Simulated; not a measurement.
NaGdS2: spectral function in the small cell's zone. It takes space group R-3m (No. 166, trigonal). The conventional cell has a = 4.014 Å, b = 4.014 Å, c = 19.878 Å, α = 90.00°, β = 90.00°, γ = 120.00°. Nearest to Gd lie 6 S at 2.77 Å. S has 3 Gd at 2.77 Å and 3 Na at 2.93 Å nearest. Nearest to Na lie 6 S at 2.93 Å. Farther neighbours and most contacts between anions are not listed. The calculation used DFT, LDA+U, plane-wave PAW, default files, scalar-relativistic, with cutoff 420 eV, 8×8×8 k-mesh, Fermi-Dirac occupations, smearing width 0.02 eV, collinear spin, photon energies (21.2, 150, 600, 1486.7, 8047.8) eV, gaussian fwhm 0.3 eV, lorentzian fwhm at zero 0.05 eV, lorentzian slope 0.08 eV per eV, sample temperature 20 K, light unpolarised, analyser angle 60 deg from the beam (unpolarised) or the polarisation (linear), emission gaussian fwhm 0.8 eV, DOS k mesh 10×10×10, DOS method tetrahedron, spectral half width 0.2 eV, supercell matrix ([-1, 2, 0], [0, 2, -1], [-1, 2, -1]), paw, starting moments 7 0 0 0 μB in one of its runs. The least gap of the main run, on its meshes and path is 1.79 eV and the valence top among the solved points is 0.00 eV, weight 0.95 at (0.00, 0.00, 0.00) of the small cell's zone. The conduction bottom among the solved points is 1.78 eV, weight 0.72 at (0.50, 0.00, 0.50) of the small cell's zone and the weight of the stored levels near the edges (6 eV each way at most) held by levels of under half a state is 27 %, in 12.9 levels a point. The strongest listed peak within 13 eV of the zero, at 1486.7 eV is 6.9 eV binding, mostly Gd 4f, the strongest listed peak within 13 eV of the zero, at 21.2 eV is 1.7 eV binding, mostly S 3p and the Gd 4f centre of the filled part is -6.81 eV (7.0 states an atom). It took 2 runs, 24 s in all on 4 threads of Intel Xeon Platinum 8488C (Sapphire Rapids), shared host (the runs of this entry). In NaGdS2, 26 % of the unfolded weight of the stored levels near the edges (6 eV each way at most) lies in levels of weight 0.8 or more, which follow one band of the small cell, and 27 % in levels under 0.5; close or degenerate levels can share a band's weight without a visible splitting, and the cell has a gap of 1.79 eV. At 21.2 eV the valence spectrum has its highest listed peak within 9.25 eV at 1.7 eV (S 3p). The run is spin-polarised, with a total moment of 7.00 μB a cell (absolute 7.18). Band theory can't give the multiplets or the screened and unscreened peaks that open f shells show in photoemission, so the f part is a rough guide. Spin–orbit coupling is left out, which matters for the heavy atoms here. Semilocal Kohn–Sham gaps are too small.

```xyz
4
Lattice="2.0069 1.1587 6.6260 -2.0069 1.1587 6.6260 0.0000 -2.3174 6.6260" Properties=species:S:1:pos:R:3 pbc="T T T"
Gd    0.0000    0.0000    9.9390
S     0.0000    0.0000   15.0413
S     0.0000    0.0000    4.8367
Na    0.0000    0.0000    0.0000
```

[Logs are printed without paths, hosts, clocks, repeated set-up lines and the standing remarks that a program may print on its own settings, such as how far it seeks lower states.]

[Hosts, paths, dates, database ids (printed as entryN), source tags and the programs' standing remarks are cut or masked in the printed files.]

[Maps of the electrostatic potential energy from the program leave out the sawtooth potential of an applied field or a dipole correction, so their vacuum need not be flat; work functions include it.]
